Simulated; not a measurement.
# The (001) face of hcp Zn (6-atom slab): surface electronic structure, part 2 of 3

Wanted: the bands by layer, the work function or ionisation potential, and valence spectra of the (001) face of hcp Zn (6-atom slab).

DFT, PBEsol, plane-wave PAW, default files, scalar-relativistic.

So far, work function, upper face (eV): step 2 (relaxation) 4.16.

### 3. Bands by layer

The main run: bands along the zone's path, each state's share in the top and middle regions, the DOS and the planar potential.

input.yaml

```yaml
crystal:
  lattice:
    - [2.67, 0.0, 0.0]
    - [-1.335, 2.3122878281, 0.0]
    - [0.0, 0.0, 25.415]
  atoms:
    - { symbol: Zn, position: [0.3333333333, 0.6666666667, 0.7334400108] }
    - { symbol: Zn, position: [0.6666666667, 0.3333333333, 0.6401242729] }
    - { symbol: Zn, position: [0.3333333333, 0.6666666667, 0.548849105] }
    - { symbol: Zn, position: [0.6666666667, 0.3333333333, 0.451150895] }
    - { symbol: Zn, position: [0.3333333333, 0.6666666667, 0.3598757271] }
    - { symbol: Zn, position: [0.6666666667, 0.3333333333, 0.2665599892] }
kpoints:
  mp_grid: { grid: [18, 18, 1] }
scf:
  occupations: { method: fermi_dirac, width: 0.05 }
  n_extra_bands: 8
hamiltonian:
  xc: pbesol
  pseudopotentials: { kind: paw }
output:
  forces: true
  write_potential: true
  volumetric_format: []
  efg: { contact_densities: true }
  dos:
    projected: true
    de: 0.05
    e_range: [-30, 12]
    method: { smearing: { sigma: 0.15, scheme: gaussian } }
  eigenstates:
    kpoints:
      - [0.33333333, 0.33333333, 0.0]
      - [0.31666667, 0.31666667, 0.0]
      - [0.3, 0.3, 0.0]
      - [0.28333333, 0.28333333, 0.0]
      - [0.26666667, 0.26666667, 0.0]
      - [0.25, 0.25, 0.0]
      # [... 40 more points ...]
      - [0.36666667, 0.26666667, 0.0]
      - [0.35, 0.3, 0.0]
    e_range: [-8.0, 4.0]
    unfold:
      supercell_matrix: [[1, 0, 0], [0, 1, 0], [0, 0, 1]]
      layers:
        axis: 3
        edges: [0.109173, 0.405513, 0.405613, 0.594386, 0.594486, 0.890827]
```

Launch:

```console
$ dft run input.yaml --threads 4 --pin off --max-ram 10240MiB --backend cpu --events-out ev --progress --plain --runs-dir out
```

Numbers of over 12 decimals in the logs are rounded to 6 here.

The program printed:

```text
[...]
Crystal: 6 atoms, lattice volume = 156.907 Å³
Basis set: ecut = 420 eV, 3115 PW (Γ), exchange–correlation on 36×36×360 points (8 copies of the dense FFT grid, shifted against one another)
Bands: 44, of which v1, the nominal top of the filled ones, is band 36 counted from 1 (35 counted from 0)
Symmetry: 12 space group operations
[...]
k-points: 37 of 324
[...]
SCF iter   1: F=—  HF=-19684.973489 eV  |F-HF|=—  |Δ(HF+E_count)|=         —  Δρ=3.71e-3  dr2=3.16e-1  ethr=1.77e-3  ⟨swp⟩=13.6  Hψ=9969  notcnv=0  defer=22
[...]
SCF iter   8: F=-19684.960076 eV  HF=-19684.960076 eV  |F-HF|=2.06e-8  |Δ(HF+E_count)|=   8.60e-8  Δρ=3.85e-6  dr2=3.37e-8  ethr=1.39e-10  ⟨swp⟩=10.8  Hψ=15301  notcnv=0
SCF 1 converged in 8 iterations: F = -19684.960076 eV  dr2 = 3.37e-8
[...]
NSCF: frozen V_eff on 48 k-points
[...]
SCF converged after 8 iterations
Free energy (F): -19684.960076 eV
[...]
Internal energy: -19684.951723 eV  (E = F + TS)
E sigma→0 (E₀):  -19684.955899 eV
Entropy (-TS):   -0.008353 eV (-1.392 meV/atom)
Fermi energy:    4.575894 eV
[...]
--- Forces (eV/Å), atoms counted from 1 ---
  atom   1  Zn     0.00000000    -0.00000000    -0.02901252
  atom   2  Zn     0.00000000     0.00000000     0.01030427
  atom   3  Zn    -0.00000000    -0.00000000    -0.24532594
  atom   4  Zn    -0.00000000     0.00000000     0.24532594
  atom   5  Zn    -0.00000000    -0.00000000    -0.01030427
  atom   6  Zn     0.00000000     0.00000000     0.02901252
  max |Σ_I F_I| component: 5.55e-17 eV/Å
--- PAW observables at the nuclei: V_zz in 10²¹ V/m², potentials from the cell's mean, atoms counted from 1 ---
  atom   1  Zn V_zz =    +5.761229   η = 0.0000   by run symmetry: allowed
            electrostatic potential = -3938.826817 V   contact ρ = 166282.077195 e/Å³
  atom   2  Zn V_zz =    +2.661427   η = 0.0000   by run symmetry: allowed
            electrostatic potential = -3938.586121 V   contact ρ = 166281.312038 e/Å³
  atom   3  Zn V_zz =    +3.019895   η = 0.0000   by run symmetry: allowed
            electrostatic potential = -3938.584364 V   contact ρ = 166280.073610 e/Å³
  atom   4  Zn V_zz =    +3.019895   η = 0.0000   by run symmetry: allowed
            electrostatic potential = -3938.584364 V   contact ρ = 166280.073610 e/Å³
  atom   5  Zn V_zz =    +2.661427   η = 0.0000   by run symmetry: allowed
            electrostatic potential = -3938.586121 V   contact ρ = 166281.312038 e/Å³
  atom   6  Zn V_zz =    +5.761229   η = 0.0000   by run symmetry: allowed
            electrostatic potential = -3938.826817 V   contact ρ = 166282.077195 e/Å³
--- Band table (eV; the first three rows and the last of 37) ---
  k-point 0: bands = [... 32 lower, -2.3973, -2.3973, -1.2577, 0.5700, 1.8954, 4.3646, 6.6761, 8.1940, ... 4 higher]
  k-point 1: bands = [... 32 lower, -2.3993, -2.3451, -1.1524, 0.6449, 2.0190, 4.4528, 6.7580, 8.2783, ... 4 higher]
  k-point 2: bands = [... 32 lower, -2.4050, -2.1210, -0.8729, 0.8659, 2.3784, 4.7183, 7.0038, 8.5309, ... 4 higher]
  k-point 36: bands = [... 32 lower, 4.6120, 4.7666, 4.7666, 5.0983, 5.6273, 5.6273, 6.0712, 6.9856, ... 4 higher]
```

Run time: 12 s. Hardware: 4 threads of Arm Neoverse V1, shared host; peak memory 0.65 GiB; 46 s of CPU time.

This step gave:

- free energy: -19684.9601 eV
- energy at zero smearing: -19684.9559 eV
- smearing term TS: 0.008353 eV
- Fermi energy: 4.576 eV
- zero of energy: Fermi level
- share of occupied states in no projected shell: 0.0457 of the occupied states in the window
- DOS at the Fermi level: 1.038 states/eV/cell
- work function, upper face: 4.204 eV
- work function, lower face: 4.204 eV

A(k,E), total over k along the path and E. Zero: Fermi level.

Ten even steps from '0' (0.1 eV⁻¹) to '9' (23.3 eV⁻¹), each cell a mean:
```
010000000000000000000000001010
000000000000000000000000100010
110000000000000000000000000101
110000000000000000000000010001
200000000000000000000000000011
100000000000000000000000000011
000000000000000000000000000010
000000000000000000000000010100
000000000000000000000001111100
000000000000000000000001111000
000000000000000000000001100000
000000000000000000000000000000
000000000000000000000000000000
000000000000000000000000000000
000000000000000000000000000000
000000000000000000000000000000
000000000000000000000000000000
000000000000000000000000000000
000001000000000000000000000000
111111211111111111122222221111
666655666667776666777777777766
888887789999999999865544456778
```
Columns: k along the path (Å⁻¹) from 0 to 3.71; rows upwards: E (eV) from -7.7 to 2.13.

A(k,E), top over k along the path and E. Zero: Fermi level.

Values in eV⁻¹, 12 rows by 16 columns, each cell a mean:
```
0.72 0.40 0.19 0.23 0.08 0.10 0.27 0.18 0.05 0.23 0.20 0.57 0.56 0.71 0.54 0.82
1.17 0.39 0.11 0.15 0.29 0.06 0.04 0.04 0.19 0.20 0.20 0.46 0.61 0.49 0.60 0.86
0.93 0.24 0.14 0.21 0.10 0.33 0.28 0.32 0.23 0.13 0.13 0.18 0.48 0.40 0.36 1.09
0.43 0.30 0.22 0.12 0.17 0.06 0.12 0.09 0.06 0.24 0.12 0.36 0.16 0.28 0.86 0.70
0.26 0.31 0.25 0.17 0.24 0.12 0.05 0.06 0.27 0.11 0.24 0.36 0.91 0.99 0.91 0.12
0.09 0.43 0.28 0.24 0.14 0.32 0.33 0.36 0.17 0.25 0.22 0.29 0.76 0.89 0.24 0.04
0.04 0.39 0.27 0.24 0.32 0.19 0.17 0.15 0.31 0.20 0.27 0.35 0.45 0.19 0.06 0.04
0.05 0.29 0.38 0.28 0.17 0.31 0.41 0.39 0.18 0.29 0.27 0.45 0.14 0.07 0.05 0.05
0.07 0.13 0.51 0.32 0.36 0.19 0.13 0.14 0.33 0.27 0.38 0.43 0.09 0.08 0.08 0.07
0.16 0.17 0.50 0.54 0.37 0.46 0.51 0.51 0.35 0.47 0.57 0.36 0.20 0.19 0.17 0.16
0.97 1.16 1.29 1.58 1.44 1.45 1.42 1.44 1.44 1.45 1.84 1.94 2.15 1.91 1.29 0.97
6.32 6.06 5.89 6.07 6.60 6.88 6.94 6.91 6.82 6.60 5.80 5.03 4.74 5.01 5.83 6.30
```
Columns: k along the path (Å⁻¹) from 0 to 3.71; rows upwards: E (eV) from -7.7 to 2.13.

A(k,E), middle over k along the path and E. Zero: Fermi level.

Values in eV⁻¹, 12 rows by 16 columns, each cell a mean:
```
0.6 0.5 0.2 0.1 0.1 0.1 0.2 0.1 0.0 0.1 0.2 0.6 0.5 0.5 0.4 0.9
1.0 0.4 0.1 0.1 0.2 0.0 0.0 0.0 0.1 0.1 0.2 0.5 0.5 0.5 0.7 0.8
1.3 0.2 0.1 0.2 0.1 0.3 0.2 0.3 0.2 0.1 0.1 0.2 0.6 0.5 0.3 1.1
0.5 0.2 0.2 0.1 0.1 0.0 0.1 0.1 0.0 0.2 0.1 0.4 0.1 0.2 0.6 1.0
0.3 0.3 0.2 0.2 0.2 0.1 0.0 0.0 0.2 0.1 0.2 0.2 0.5 0.7 1.2 0.2
0.1 0.4 0.2 0.2 0.1 0.2 0.2 0.3 0.1 0.2 0.2 0.3 1.0 1.3 0.4 0.0
0.0 0.4 0.3 0.2 0.3 0.1 0.1 0.1 0.3 0.2 0.2 0.3 0.6 0.3 0.1 0.0
0.0 0.3 0.4 0.2 0.1 0.2 0.3 0.3 0.1 0.2 0.2 0.5 0.2 0.1 0.0 0.0
0.1 0.1 0.5 0.3 0.3 0.2 0.1 0.1 0.3 0.2 0.4 0.4 0.1 0.1 0.1 0.1
0.1 0.1 0.5 0.5 0.3 0.4 0.4 0.4 0.3 0.4 0.5 0.4 0.2 0.1 0.1 0.1
0.6 0.7 0.9 1.2 1.0 0.9 0.8 0.9 0.9 1.0 1.2 1.2 1.4 1.1 0.7 0.6
5.4 5.3 5.1 5.3 6.1 6.6 6.8 6.7 6.5 6.4 5.9 5.3 5.0 5.2 5.4 5.4
```
Columns: k along the path (Å⁻¹) from 0 to 3.71; rows upwards: E (eV) from -7.7 to 2.13.

Peaks of A(k,E) at the labelled points: for each region the eleven nearest the zero at most, each over 6 % of that point's highest, and the highest may be left out; weight and spread sum the levels within three half widths or 0.3 eV, so near peaks share levels. Peaks of the spectral function, the first 40 of 54 rows:

| point | weight on | E (eV) | A (1/eV) | weight near the peak | rms spread of levels (eV) |
| --- | --- | --- | --- | --- | --- |
| K | total | -7.4 | 21.47 | 22 | 0.263 |
| K | total | -0.14 | 5.927 | 5 | 0.162 |
| K | total | 0.16 | 6.566 | 6 | 0.24 |
| K | total | 0.5 | 3.689 | 3 | 0.156 |
| K | total | 1.06 | 4.938 | 3 | 0.209 |
| K | total | 1.48 | 2.909 | 3 | 0.209 |
| K | top | -7.38 | 8.05 | 6.558 | 0.204 |
| K | top | 0.18 | 2.126 | 1.836 | 0.246 |
| K | top | 0.5 | 1.383 | 1.12 | 0.16 |
| K | top | 1.06 | 1.863 | 1.096 | 0.203 |
| K | top | 1.48 | 0.981 | 1.096 | 0.203 |
| K | middle | -7.2 | 5.602 | 4.576 | 0.187 |
| K | middle | -0.14 | 2.843 | 2.147 | 0.154 |
| K | middle | 1.06 | 1.211 | 0.807 | 0.219 |
| K | middle | 1.48 | 0.947 | 0.807 | 0.219 |
| Γ | total | -7.36 | 21.82 | 26 | 0.276 |
| Γ | total | -5.84 | 2.723 | 1 | 0 |
| Γ | total | -4 | 2.281 | 1 | 0 |
| Γ | total | -2.68 | 2.225 | 1 | 0 |
| Γ | total | -0.22 | 2.166 | 1 | 0 |
| Γ | total | 2.1 | 2.17 | 1 | 0 |
| Γ | top | -7.44 | 7.831 | 7.147 | 0.221 |
| Γ | top | -7.02 | 6.441 | 6.329 | 0.199 |
| Γ | top | -5.84 | 0.954 | 0.35 | 0 |
| Γ | top | -4 | 0.854 | 0.376 | 0 |
| Γ | top | -2.68 | 0.831 | 0.375 | 0 |
| Γ | top | -0.22 | 0.749 | 0.346 | 0 |
| Γ | top | 2.1 | 0.809 | 0.373 | 0 |
| Γ | middle | -7.2 | 7.81 | 4.533 | 0.125 |
| Γ | middle | -5.84 | 0.814 | 0.3 | 0 |
| Γ | middle | -0.22 | 0.665 | 0.308 | 0 |
| M | total | -7.52 | 11.6 | 10 | 0.213 |
| M | total | -7.02 | 21.22 | 15 | 0.18 |
| M | total | -2.96 | 2.766 | 2 | 0.176 |
| M | total | -2.62 | 3.29 | 4 | 0.297 |
| M | total | -2.28 | 4.461 | 3 | 0.174 |
| M | total | -1.64 | 4.187 | 2 | 0.051 |
| M | total | 0.34 | 4.02 | 2 | 0.048 |
| M | total | 1.32 | 3.058 | 2 | 0.109 |
| M | total | 1.48 | 3.047 | 2 | 0.109 |

The DOS has structure finer than the step of the table below, so its rows give means over 1 eV, whole bins alone (the curve runs from -12.4 to 3.33 eV). Peaks (eV: height): total -7.2: 49.6; Zn 3d -7.2: 49.0; Zn 4s -8.4: 2.02, -4.2: 1.50, -3.0: 1.39, -2.6: 1.35; Zn 4p* 0.3: 1.45, 1.6: 1.57, 2.3: 2.46, 3.1: 1.94.

* holds the states left over by the projection beside any projected weight of its own. Table of DOS by E, zero at the Fermi level; means over each step; values in states/eV/cell:

| E (eV) | total | Zn 3d | Zn 4s | Zn 4p* |
| --- | --- | --- | --- | --- |
| -11 | 0.0213 | 8.5e-5 | 0.0211 | 9.9e-5 |
| -10 | 0.429 | 0.00856 | 0.418 | 0.00227 |
| -9 | 2.04 | 1.08 | 0.957 | 0.0102 |
| -8 | 30.0 | 28.7 | 1.18 | 0.115 |
| -7 | 29.5 | 28.9 | 0.552 | 0.0583 |
| -6 | 1.30 | 0.449 | 0.803 | 0.0446 |
| -5 | 1.30 | 0.236 | 0.971 | 0.0983 |
| -4 | 1.49 | 0.167 | 1.12 | 0.206 |
| -3 | 1.71 | 0.119 | 1.15 | 0.436 |
| -2 | 1.77 | 0.0725 | 0.890 | 0.804 |
| -1 | 1.70 | 0.0465 | 0.606 | 1.05 |
| 0 | 1.50 | 0.0315 | 0.414 | 1.05 |
| 1 | 1.88 | 0.0412 | 0.811 | 1.03 |
| 2 | 2.36 | 0.0309 | 0.689 | 1.64 |

This run's widths, added to any smearing of the DOS itself: Gaussian 0.3 eV, Lorentzian 0.2 eV. Table of intensity by binding energy, zero at the Fermi level; values in % of the maximum within 13 eV:

| binding energy (eV) | 21.2 eV | 40.8 eV | 100 eV | 1486.7 eV | 5414.7 eV |
| --- | --- | --- | --- | --- | --- |
| -1 | 0.127 | 0.0810 | 0.0729 | 0.102 | 0.387 |
| 0 | 1.14 | 0.266 | 0.159 | 0.537 | 3.93 |
| 1 | 2.44 | 0.620 | 0.334 | 1.32 | 10.7 |
| 2 | 2.16 | 0.847 | 0.480 | 1.71 | 14.4 |
| 3 | 1.83 | 1.17 | 0.727 | 2.24 | 18.9 |
| 4 | 1.72 | 1.48 | 1.04 | 2.56 | 19.7 |
| 5 | 2.06 | 2.02 | 1.63 | 2.97 | 18.3 |
| 6 | 4.08 | 4.17 | 3.88 | 4.82 | 16.3 |
| 7 | 77.8 | 81.0 | 80.0 | 77.2 | 79.1 |
| 8 | 68.9 | 64.8 | 66.1 | 70.4 | 80.7 |
| 9 | 4.58 | 4.37 | 4.20 | 5.54 | 17.9 |
| 10 | 1.07 | 1.08 | 0.961 | 1.53 | 7.77 |
| 11 | 0.441 | 0.428 | 0.422 | 0.479 | 0.995 |
| 12 | - | 0.248 | 0.247 | 0.268 | 0.435 |

Maxima picked by a test of local sharpness, so broad peaks and shoulders can be missing; peaks within 0.45 eV of a curve's cut are left out. Valence peaks, by row:

| photon energy (eV) | binding energy (eV) | height (% of the maximum within 13 eV) | main shell | its share (%) |
| --- | --- | --- | --- | --- |
| 21.2 | 7.3 | 100 | Zn 3d | 99.62 |
| 40.8 | 7.25 | 100 | Zn 3d | 99.72 |
| 100 | 7.25 | 100 | Zn 3d | 99.91 |
| 1487 | 7.3 | 100 | Zn 3d | 99.24 |
| 5415 | 7.3 | 100 | Zn 3d | 91.48 |
| 5415 | 5 | 18.43 | Zn 4s | 92.01 |
| 5415 | 4.05 | 19.8 | Zn 4s | 94.69 |
| 5415 | 2.9 | 19.17 | Zn 4s | 94.64 |
| 5415 | 1.75 | 16.15 | Zn 4s | 91.57 |

The planar mean, electrostatic potential oscillates, so the rows of the table below give means over windows of 2.4 Å about each position, cut where the curve ends. Its maxima inside the range that stand out by 2 % of the span (Å: eV): 7.9: 0.353, 10.3: 0.0864, 12.7: 0.900, 15.1: 0.0864, 17.5: 0.353. Its minima: 6.8: -14.4, 9.2: -14.6, 11.4: -14.6, 14.0: -14.6, 16.2: -14.6, 18.6: -14.4.

From the Fermi level. Planar mean, electrostatic potential against z; means over each step:

| z (Å) | planar mean, electrostatic potential (eV) |
| --- | --- |
| 1.20 | 4.20 |
| 3.60 | 4.16 |
| 6.00 | -4.28 |
| 8.40 | -6.88 |
| 10.80 | -7.17 |
| 13.20 | -6.33 |
| 15.60 | -7.17 |
| 18.00 | -6.74 |
| 20.40 | 2.40 |
| 22.80 | 4.20 |
| 25.20 | 4.20 |

Shapes are the site's partial DOS without matrix elements, which overweights lines from ligand s bands. Intensity, Zn L-alpha against emission energy less the core level's binding energy, zero at the Fermi level; read off at these points:

emission energy less the core level's binding energy (eV), intensity, Zn L-alpha (% of the unpolarised maximum) and a bar:
```
    -12.0        1.1 
    -11.5        1.4 
    -11.0        1.9 
    -10.5        2.7 #
    -10.0        4.1 #
     -9.5        7.1 ##
     -9.0       15.7 #####
     -8.5       41.2 ############
     -8.0       78.3 ########################
     -7.5       99.5 ##############################
     -7.0       78.6 ########################
     -6.5       32.7 ##########
     -6.0       12.8 ####
     -5.5        6.8 ##
     -5.0        4.4 #
     -4.5        3.0 #
     -4.0        2.3 #
     -3.5        1.8 
     -3.0        1.5 
     -2.5        1.2 
     -2.0        1.0 
     -1.5        0.8 
     -1.0        0.7 
     -0.5        0.5 
      0.0        0.4 
      0.5        0.4 
      1.0        0.3
```

Sums over each group's atoms; left-over states aren't shared out by site. Site centres, by row:

| group | element | shell | occupied states | centre of occupied part (eV) | centre up to the window's top (eV) |
| --- | --- | --- | --- | --- | --- |
| layer 1 | Zn | 4s | 1.463 | -4.837 | -3.552 |
| layer 1 | Zn | 3d | 9.976 | -7.321 | -7.307 |
| layer 2 | Zn | 4s | 1.495 | -5.417 | -4.182 |
| layer 2 | Zn | 3d | 9.972 | -7.6 | -7.583 |
| layer 3 | Zn | 4s | 1.475 | -5.413 | -4.092 |
| layer 3 | Zn | 3d | 9.971 | -7.587 | -7.569 |
| middle | Zn | 4s | 1.475 | -5.413 | -4.092 |
| middle | Zn | 3d | 9.971 | -7.587 | -7.569 |
| other layers | Zn | 4s | 2.958 | -5.13 | -3.866 |
| other layers | Zn | 3d | 19.95 | -7.46 | -7.445 |

Recipe: projected DOS times atomic cross section and asymmetry factor (linear light, 0° from the polarisation), occupied states only, Fermi edge at 77 K, a Lorentzian width of 0.2 eV growing by 0 eV per eV of binding energy, and a resolution of 0.3 eV. Each atom is damped by exp[−depth/(λ cos θ)], θ = 0° from the normal, λ from the universal curve. Curves are cut 10 eV under the photon energy, above any shell that the free atom's threshold puts out of reach, or at the lower edge of the window: 11.2 eV at 21.2 eV, 12.4 eV at 40.8 eV, 12.4 eV at 100 eV, 12.4 eV at 1486.7 eV and 12.4 eV at 5414.7 eV. A star in tables and legends marks shells that hold the states left over by the projection (4.6 % of the filled ones), a stand-in for orbitals that the files don't project on. Matrix elements of the solid and inelastic losses aren't modelled, nor non-dipole terms, which matter above 3 keV.

Share of each shell in the spectrum's area (%), by photon energy:

| shell | 21.2 eV | 40.8 eV | 100 eV | 1486.7 eV | 5414.7 eV |
| --- | --- | --- | --- | --- | --- |
| Zn 4s | 1.8 | 3.0 | 0.9 | 7.4 | 49.2 |
| Zn 3d | 93.8 | 96.8 | 99.0 | 92.0 | 49.4 |
| Zn 4p* | 4.4 | 0.2 | 0.0 | 0.6 | 1.3 |

Cross sections used, in Mb an electron:

| shell | 21.2 eV | 40.8 eV | 100 eV | 1486.7 eV | 5414.7 eV |
| --- | --- | --- | --- | --- | --- |
| Zn 4s | 0.018 | 0.047 | 0.026 | 4.0e-4 | 2.8e-5 |
| Zn 3d | 0.39 | 0.76 | 0.78 | 0.0011 | 8.0e-6 |
| Zn 4p* | 0.12 | 0.013 | 0.0045 | 9.7e-5 | 2.9e-6 |

[end of part 2 of 3]

[Logs are printed without paths, hosts, clocks, repeated set-up lines and the standing remarks that a program may print on its own settings, such as how far it seeks lower states.]

[Hosts, paths, dates, database ids (printed as entryN), source tags and the programs' standing remarks are cut or masked in the printed files.]

[Maps of the electrostatic potential energy from the program leave out the sawtooth potential of an applied field or a dipole correction, so their vacuum need not be flat; work functions include it.]
